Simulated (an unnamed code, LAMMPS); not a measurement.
**Li+ FSI- in diglyme and fluoroethylene carbonate at 350 K (132 atoms): cost and accuracy of settings**

Aim: see how far forces, energy, pressure and gap of Li+ FSI- in diglyme and fluoroethylene carbonate at 350 K (132 atoms) move when the settings change, and what each change costs. A setting counts as converged where the r.m.s. difference of forces stays under 1 % of the r.m.s. force.

Main program and level: unnamed code; Kohn-Sham DFT, PBE+D4, PAW (set soft_2), plane waves.

## Step 1: Starting point

The cell holds 132 atoms: 33 C, 25 O, 65 H, 5 F, 1 N, 2 S and 1 Li. Its edges and angles: a = 11.383 Å, b = 11.383 Å, c = 11.383 Å, α = 90.0°, β = 90.0°, γ = 90.0°. 4 diglyme, 3 fluoroethylene carbonate, 1 Li+, 1 FSI- placed at random, at 1.17 g/cm³; overlaps pushed apart, then 10 ps at 550 K with Joung-Cheatham ions (J. Phys. Chem. B 112, 9020 (2008)); MMFF94 bonds, angles, torsions, charges and radii (Halgren, J. Comput. Chem. 17, 490 (1996)) in harmonic and 12-6 forms; charges of ions scaled by 0.8. Snapshot after 30 ps at 350 K and fixed volume.

Limits known from the start: The network of contacts between molecules at the start is that of the classical potential that made the cell, and needn't be the one that DFT or experiment would give. The density was typed from a rule of thumb and may lie off the real one at this temperature. Sampling is at Γ alone, for a cell whose shortest periodic width is 11 Å.

## Step 2: How the cell was made

A classical potential makes the cell.

This step: classical MD, Joung-Cheatham ions (J. Phys. Chem. B 112, 9020 (2008)); MMFF94 bonds, angles, torsions, charges and radii (Halgren, J. Comput. Chem. 17, 490 (1996)) in harmonic and 12-6 forms; charges of ions scaled by 0.8 (LAMMPS 22 Jul 2025 - Update 4).

in.lmp

```
# Li+ FSI- in diglyme and fluoroethylene carbonate
units real
atom_style full
boundary p p p
bond_style harmonic
angle_style harmonic
dihedral_style opls
improper_style harmonic
special_bonds lj 0 0 0.5 coul 0 0 0.75
read_data data.lmp
neigh_modify delay 0 every 1 check yes one 4000
comm_modify cutoff 12.0
timestep 0.5
thermo_style custom step time temp pe press density
thermo_modify norm yes
# push overlapping molecules apart
pair_style soft 2.6
pair_coeff * * 0.0
variable a equal ramp(1,60)
fix ad all adapt 1 pair soft a * * v_a
velocity all create 550 593272 mom yes dist gaussian
fix lim all nve/limit 0.03
fix lan all langevin 550 550 50 593273 zero yes
thermo 1000
run 3000 post no
unfix ad
pair_style lj/cut/coul/long 9.0
pair_modify mix arithmetic tail yes
pair_coeff 1 1 0.0678 3.3680   # C
pair_coeff 2 2 0.0763 3.0430   # O
pair_coeff 3 3 0.0216 2.5400   # H
pair_coeff 4 4 0.0801 2.5590   # F
pair_coeff 5 5 0.0678 3.4070   # C
pair_coeff 6 6 0.0763 2.9870   # O
# [... 22 lines left out ...]
compute msd all msd com yes
thermo 7500
fix md all nvt temp 350 350 100
run 30000 post no
print "== T350: mean square displacement over the hold $(c_msd[4]:%.2f) A^2"
unfix md
uncompute msd
write_dump all custom T350.dump id type xs ys zs modify sort id
```

On the command line:

```console
lmp -in in.lmp -log none -nocite
```

Numbers of over 12 decimals in the logs are rounded to 6 here.

The log of the run:

```text
LAMMPS (22 Jul 2025 - Update 4)
Reading data file ...
  orthogonal box = (0 0 0) to (11.38312 11.38312 11.38312)
  132 atoms
  orthogonal box = (0 0 0) to (11.38312 11.38312 11.38312)
  126 bonds
  220 angles
  207 dihedrals
  3 impropers
   Step          Time           Temp          PotEng         Press         Density
         0   0              550            0.77599995     701.68664      1.1730006
      1000   500            538.19188      2.4183926      15167.98       1.1730006
      2000   1000           485.79273      2.4082795      18101.159      1.1730006
      3000   1500           498.44849      2.1850084      22405.815      1.1730006
[... 29 lines left out ...]
   Step          Time           Temp          PotEng         Press         Density
[... 4 lines left out ...]
   Step          Time           Temp          PotEng         Press         Density
[... 2 lines left out ...]
     30000   29000          359.45557     -0.17430416     765.47635      1.1730006
     37500   36500          381.49775     -0.25271512     6936.6117      1.1730006
     45000   44000          326.46006     -0.2131591      5371.6229      1.1730006
     47000   46000          342.47689     -0.27611965     3076.3913      1.1730006
== T350: mean square displacement over the hold 14.67 A^2
```

The input also reads data.lmp (atoms, bonds and types; not printed here).

## Step 3: Plane-wave single point

This run is the reference for what follows, at a cutoff of 420 eV.

input.yaml

```yaml
crystal:
  lattice:
    - [11.38312, 0.0, 0.0]
    - [0.0, 11.38312, 0.0]
    - [0.0, 0.0, 11.38312]
  atoms:
    - { symbol: C, position: [0.73645, 0.7046, 0.18837] }
    - { symbol: O, position: [0.79919, 0.73597, 0.09029] }
    - { symbol: C, position: [0.85019, 0.84848, 0.11241] }
    - { symbol: C, position: [0.96166, 0.83751, 0.19379] }
    - { symbol: O, position: [0.00741, 0.94652, 0.22909] }
    - { symbol: C, position: [0.09207, 0.93351, 0.32011] }
    - { symbol: C, position: [0.10459, 0.05217, 0.38376] }
    - { symbol: O, position: [0.0233, 0.07436, 0.47618] }
    - { symbol: C, position: [0.91426, 0.11175, 0.42787] }
    - { symbol: H, position: [0.69962, 0.61961, 0.18284] }
    - { symbol: H, position: [0.66307, 0.76195, 0.1919] }
    - { symbol: H, position: [0.78328, 0.71451, 0.27116] }
    - { symbol: H, position: [0.88224, 0.88409, 0.02806] }
    - { symbol: H, position: [0.79622, 0.91979, 0.1525] }
    - { symbol: H, position: [0.94492, 0.77908, 0.27482] }
    - { symbol: H, position: [0.03187, 0.79155, 0.15091] }
    - { symbol: H, position: [0.05779, 0.8723, 0.39145] }
    - { symbol: H, position: [0.17512, 0.91176, 0.27653] }
    - { symbol: H, position: [0.1024, 0.127, 0.32397] }
    - { symbol: H, position: [0.18882, 0.05902, 0.43161] }
    - { symbol: H, position: [0.86374, 0.13291, 0.50579] }
    - { symbol: H, position: [0.92981, 0.19674, 0.3868] }
    - { symbol: H, position: [0.88428, 0.03895, 0.37243] }
    - { symbol: C, position: [0.8275, 0.79547, 0.581] }
    - { symbol: O, position: [0.88627, 0.75451, 0.68872] }
    - { symbol: C, position: [0.01008, 0.77415, 0.675] }
    - { symbol: C, position: [0.07867, 0.67422, 0.62715] }
    - { symbol: O, position: [0.05764, 0.65585, 0.49757] }
    - { symbol: C, position: [0.11858, 0.55296, 0.45641] }
    - { symbol: C, position: [0.09162, 0.54801, 0.32642] }
    - { symbol: O, position: [0.97975, 0.49421, 0.32339] }
    - { symbol: C, position: [0.95068, 0.45923, 0.20637] }
    [... 94 atom lines left out ...]
    - { symbol: F, position: [0.25279, 0.02949, 0.06621] }
    - { symbol: S, position: [0.44865, 0.98807, 0.98933] }
    - { symbol: O, position: [0.4247, 0.87701, 0.04697] }
    - { symbol: O, position: [0.39252, 0.99528, 0.87322] }
    - { symbol: F, position: [0.57919, 0.97198, 0.9492] }
    - { symbol: Li, position: [0.13173, 0.28766, 0.94495] }
kpoints:
  mp_grid: { grid: [1, 1, 1] }
hamiltonian:
  xc: pbe
  dispersion: d4
scf:
  occupations: { method: fixed }
output:
  forces: true
  stress: true
  populations: true
  dos:
    method: { smearing: { sigma: 0.1 } }
    de: 0.1
    projected: { site_lists: { C: [C], F: [F], H: [H], Li: [Li], "N": ["N"] } }
  eigenvalues: true
  write_density: true
  write_potential: true
  volumetric_format: npy
```

On the command line:

```console
dft run input.yaml --threads 4 --pin off --max-ram 8192MiB --backend cpu --events-out ev --progress --plain --runs-dir out
```

The log of the run:

```text
Engine: dft, aarch64-unknown-linux-gnu
Pseudopotentials: kind: paw
Pseudopotential: C, paw, valence charge 4, recommended cutoff 420 eV (normal), C.paw
Pseudopotential: O, paw, valence charge 6, recommended cutoff 420 eV (normal), O.paw
Pseudopotential: H, paw, valence charge 1, recommended cutoff 420 eV (normal), H.paw
Pseudopotential: F, paw, valence charge 7, recommended cutoff 420 eV (normal), F.paw
Pseudopotential: N, paw, valence charge 5, recommended cutoff 420 eV (normal), N.paw
Pseudopotential: S, paw, valence charge 6, recommended cutoff 420 eV (normal), S.paw
Pseudopotential: Li, paw, valence charge 3, recommended cutoff 420 eV (normal), Li.paw
[... 5 lines on functional and potentials left out ...]
Crystal: 132 atoms, lattice volume = 1474.973 Å³
Basis set: ecut = 420 eV, 28671 PW (Γ), exchange–correlation on 160×160×160 points (8 copies of the dense FFT grid, shifted against one another)
Bands: 333, of which v1, the nominal top of the filled ones, is band 201 counted from 1 (200 counted from 0)
Symmetry: 1 space group operations
Space group: P1 (ITA 1), of the structure as read, at distance tolerance 1.1e-4 Å
k-points: 1
[... 15 lines on functional and potentials left out ...]
Initial density: superposition of atomic densities (neutral atoms: chi_scale 0, normalization atom), corrected by the library's trained network
Initial wavefunctions: pseudopotential atomic-orbital guess
Functional: x = pbe(κ = 0.804, μ = 0.219515), c = pbe(β = 0.066725)
SCF iter   1: F=—  HF=-29922.012740 eV  |F-HF|=—  |Δ(HF+E_count)|=         —  Δρ=6.05e-3  dr2=7.77e-1  ethr=1.77e-3  ⟨swp⟩=4.0  Hψ=1251  notcnv=0  defer=130
preconditioner: auto → Resta (q_TF=auto, 2.197 Å⁻¹)  ε∞=2.4  [insulator: Δε(μ)=3.829 eV  Ē_g=16.153 eV  n_scr=250 (ndim 8)  ℏωp=18.9 eV  f_vac=0.293  ε∞_Penn≈2.4]
SCF iter   2: F=—  HF=-29921.811682 eV  |F-HF|=—  |Δ(HF+E_count)|=   2.01e-1  Δρ=3.29e-3  dr2=1.83e-1  ethr=1.93e-4  ⟨swp⟩=2.0  Hψ=562  notcnv=0  defer=129
SCF iter   3: F=—  HF=-29921.784894 eV  |F-HF|=—  |Δ(HF+E_count)|=   2.68e-2  Δρ=1.87e-3  dr2=6.70e-2  ethr=4.54e-5  ⟨swp⟩=3.0  Hψ=389  notcnv=0  defer=130
SCF iter   4: F=—  HF=-29921.769664 eV  |F-HF|=—  |Δ(HF+E_count)|=   1.52e-2  Δρ=7.00e-4  dr2=9.76e-3  ethr=1.67e-5  ⟨swp⟩=3.0  Hψ=567  notcnv=0  defer=130
SCF iter   5: F=—  HF=-29921.767571 eV  |F-HF|=—  |Δ(HF+E_count)|=   2.09e-3  Δρ=3.71e-4  dr2=2.02e-3  ethr=2.43e-6  ⟨swp⟩=2.0  Hψ=394  notcnv=0  defer=130
SCF iter   6: F=—  HF=-29921.767187 eV  |F-HF|=—  |Δ(HF+E_count)|=   3.84e-4  Δρ=1.21e-4  dr2=1.95e-4  ethr=5.04e-7  ⟨swp⟩=2.0  Hψ=394  notcnv=0  defer=129
SCF iter   7: F=—  HF=-29921.767197 eV  |F-HF|=—  |Δ(HF+E_count)|=   1.00e-5  Δρ=3.94e-5  dr2=2.25e-5  ethr=4.86e-8  ⟨swp⟩=2.0  Hψ=381  notcnv=0  defer=128
SCF iter   8: F=—  HF=-29921.767389 eV  |F-HF|=—  |Δ(HF+E_count)|=   1.92e-4  Δρ=1.98e-5  dr2=5.08e-6  ethr=5.60e-9  ⟨swp⟩=2.0  Hψ=534  notcnv=0  defer=127
SCF iter   9: F=—  HF=-29921.767389 eV  |F-HF|=—  |Δ(HF+E_count)|=   6.63e-8  Δρ=6.85e-6  dr2=6.61e-7  ethr=1.26e-9  ⟨swp⟩=2.0  Hψ=397  notcnv=0  defer=127
SCF iter  10: F=—  HF=-29921.767389 eV  |F-HF|=—  |Δ(HF+E_count)|=   5.17e-8  Δρ=2.81e-6  dr2=1.14e-7  ethr=1.64e-10  ⟨swp⟩=2.0  Hψ=393  notcnv=0  defer=127
SCF iter  11: F=-29921.767389 eV  HF=-29921.767389 eV  |F-HF|=6.41e-9  |Δ(HF+E_count)|=   6.41e-9  Δρ=1.02e-6  dr2=1.65e-8  ethr=2.49e-11  ⟨swp⟩=21.0  Hψ=3134  notcnv=0
SCF 1 converged in 11 iterations: F = -29921.767389 eV  dr2 = 1.65e-8
  greatest PAW one-centre occupation: 1.000 electrons in one spin orbital (limit 2), on the Li atom at site 131 (counted from 0), in its partial waves of l = 0
WARN: The input density's exchange-correlation potential varies sharply where the density is thin. Do not read a vacuum level from v_tot or v_xc, or from such a field of the output density. On a cell that repeats whose density bears no net charge and no dipole along the vacuum's axis use v_es (v_loc + v_h of the components); [...]
SCF converged after 11 iterations
Free energy (F): -29921.767389 eV
Harris-Foulkes:  -29921.767389 eV  (|F-HF|=6.41e-9)
Internal energy: -29921.767389 eV  (E = F + TS)
E sigma→0 (E₀):  -29921.767389 eV
Fermi energy:    -0.389969 eV
--- Per-component energies (eV) ---
  E_band       = -3600.544985
  E_kinetic    = 9735.437298
  E_local      = -36151.753724  (includes V_loc(G=0)·N_el)
  E_nonlocal   = 2642.075902
  E_hartree    = 13776.466430
  E_xc         = -4670.718652
  E_vxc        = -5835.863637  (∫ρ·V_xc dr)
  E_paw        = -9624.827674  (= ΣΔE_a)
  E_vpaw       = -1543.356180  (= ΣTr[D̂ρ^β])
  E_aug_tail   = -0.018961  (compensation charges beyond the density's cutoff)
  E_ewald      = -5622.359115
  E_disp       = -6.068892  (pairwise vdW)
  E_smearing   = -0.000000  (= −TS)
  E_closure    = -0.000000  (closes the sum)
  Σ components = -29921.767389   (vs F -29921.767389, Δ=0.00e0)
--- Forces (eV/Å), atoms counted from 1 ---
  atom   1  C     -0.80654774     0.28017133     1.05636650
  atom   2  O      1.56601399     1.26056843    -0.73210794
  atom   3  C      1.95388948     0.56048460     0.12110555
  atom   4  C     -0.71745867    -1.09562364     0.92831372
  atom   5  O     -0.95016044     0.42623730     0.07771045
  atom   6  C     -0.67724344     1.04843240     0.97541147
  atom   7  C      0.93775996     0.12161313     0.86824397
  atom   8  O      0.31105796    -0.42134378    -0.10063980
  atom   9  C      0.64201701    -0.22009382     1.01149817
  atom  10  H     -0.12147884    -1.46493749    -0.31388999
  atom  11  H     -1.31939566     0.89420903     0.46610942
  atom  12  H      0.33884441    -0.16711140     0.26959507
  atom  13  H     -0.21010498    -0.20153379    -0.05324615
  atom  14  H     -0.54723314    -0.74968686    -0.13212399
[...]
atom 131  F      1.72463813     0.46120181     0.31795948
  atom 132  Li     1.01190950     0.60049501     0.09675835
  max |Σ_I F_I| component: 1.70e-4 eV/Å
--- Stress (GPa, compression-positive) ---
        2.958789      -0.166374      -0.455639
       -0.166374       2.591748      -0.526986
       -0.455639      -0.526986       1.195892
  P = ⅓ Tr σ = 2.2488 GPa (22.488 kbar)
--- Band table (eV) ---
  k-point 0: bands = ["-44.3105", "-27.0006", "-26.9552", "-26.5375", [... 317 levels ...], "10.7030", "10.7290", "10.7900", "10.8243", "10.8826", "10.9008", "10.9341", "11.0391", "11.0695", "11.1280", "11.1520", "11.1884"]
--- Löwdin populations: 132 sites ---
  site symbol       q [e]
     0      C      4.2439
     1      O      6.3169
     2      C      4.0668
[...]
131     Li      2.2332
  spilling = 0.014356 (of n_electrons = 402.000000)
```

The job ended after 22 s (4 threads of Arm Neoverse V2, shared host; peak memory 1.8 GiB).

Reading the cycles: dr2 is the Hartree energy of the density residual (eV), the measure of convergence; HF is the Harris–Foulkes estimate of the energy, which meets the free energy F at convergence.

The program notes that the exchange-correlation potential is rough where the density is thin.

The run gave:

```
free energy                                      : -29921.7674 eV
free energy per atom                             : -226.6801 eV/atom
SCF cycles                                       : 11
pressure                                         : 2.249 GPa
r.m.s. force component                           : 1.064 eV/Å
longest force                                    : 5.507 eV/Å
Fermi energy                                     : -0.39 eV
gap (highest filled to lowest empty level) : 2.913 eV
spilling of the projection                       : 0.01436
```

The r.m.s. force component of 1.1 eV/Å and the pressure of 2.2 GPa set the scale for the differences below.

## Step 4: Cutoff 350 eV

A lower cutoff means fewer plane waves; the question is what that does to the forces. It goes from 420 to 350 eV.

input.yaml, the sections that differ from step 3:

```yaml
output:
  forces: true
  stress: true
  populations: true
  dos:
    method: { smearing: { sigma: 0.08 } }
    de: 0.1
    projected: { site_lists: { C: [C], F: [F], H: [H], Li: [Li], "N": ["N"] } }
  eigenvalues: true
basis:
  ecutwfc: "350 eV"
# crystal, kpoints, hamiltonian, scf: as in step 3
```

The log of the run:

```text
Warning: basis.ecutwfc = 350 eV is below the records' recommended 420 eV, and the density's cutoff is lower with it unless basis.ecutrho_ratio is high enough to keep the records' density cutoff: compare with a run at a higher cutoff
[...]
Crystal: 132 atoms, lattice volume = 1474.973 Å³
Basis set: ecut = 350 eV, 21975 PW (Γ), exchange–correlation on 144×144×144 points (8 copies of the dense FFT grid, shifted against one another)
Bands: 333, of which v1, the nominal top of the filled ones, is band 201 counted from 1 (200 counted from 0)
Symmetry: 1 space group operations
[...]
k-points: 1
[...]
SCF iter   1: F=—  HF=-29917.800790 eV  |F-HF|=—  |Δ(HF+E_count)|=         —  Δρ=7.08e-3  dr2=7.87e-1  ethr=1.77e-3  ⟨swp⟩=4.0  Hψ=1254  notcnv=0  defer=128
[...]
SCF iter  10: F=—  HF=-29917.583319 eV  |F-HF|=—  |Δ(HF+E_count)|=   7.85e-8  Δρ=2.82e-6  dr2=1.10e-7  ethr=1.83e-10  ⟨swp⟩=2.0  Hψ=393  notcnv=0  defer=127
SCF iter  11: F=-29917.583319 eV  HF=-29917.583319 eV  |F-HF|=1.43e-8  |Δ(HF+E_count)|=   1.39e-8  Δρ=1.31e-6  dr2=2.44e-8  ethr=2.49e-11  ⟨swp⟩=16.0  Hψ=2315  notcnv=0
SCF 1 converged in 11 iterations: F = -29917.583319 eV  dr2 = 2.44e-8
[...]
SCF converged after 11 iterations
Free energy (F): -29917.583319 eV
[...]
Internal energy: -29917.583319 eV  (E = F + TS)
E sigma→0 (E₀):  -29917.583319 eV
Fermi energy:    -0.387339 eV
[...]
Σ components = -29917.583319   (vs F -29917.583319, Δ=0.00e0)
--- Forces (eV/Å), atoms counted from 1 ---
  atom   1  C     -0.80902179     0.27266989     1.06011005
  atom   2  O      1.59350929     1.26346603    -0.76934963
  atom   3  C      1.99061233     0.53243341     0.15877042
  atom   4  C     -0.76694144    -1.08134348     0.89607932
[...]
atom 132  Li     1.00671940     0.59759807     0.09838400
  max |Σ_I F_I| component: 1.35e-4 eV/Å
--- Stress (GPa, compression-positive) ---
        3.085750      -0.146824      -0.460703
       -0.146825       2.768683      -0.554197
       -0.460703      -0.554198       1.331207
  P = ⅓ Tr σ = 2.3952 GPa (23.952 kbar)
--- Band table (eV) ---
[...]
--- Löwdin populations: 132 sites ---
  site symbol       q [e]
     0      C      4.2440
     1      O      6.3191
     2      C      4.0666
[...]
131     Li      2.2325
  spilling = 0.014279 (of n_electrons = 402.000000)
```

Elapsed: 16 s, on 4 threads; peak memory 1.4 GiB.

The program notes that the cutoff lies under the one recommended for these potentials.

Forces differ from the reference by 25 meV/Å r.m.s., 2.4 % of their size, over a tolerance of 1 %; the energy by +32 meV/atom and the pressure by +0.15 GPa.

[end of part 1 of 3]

[Logs are printed without paths, hosts, clocks, repeated set-up lines and the standing remarks that a program may print on its own settings, such as how far it seeks lower states.]

[Hosts, paths, dates, database ids (printed as entryN), source tags and the programs' standing remarks are cut or masked in the printed files.]

[The MMFF94 radii named for the starting cell were scaled by 0.96; in molecules described by MMFF94, hydrogen bound to N, O or S took a small fixed 12-6 site in their place.]
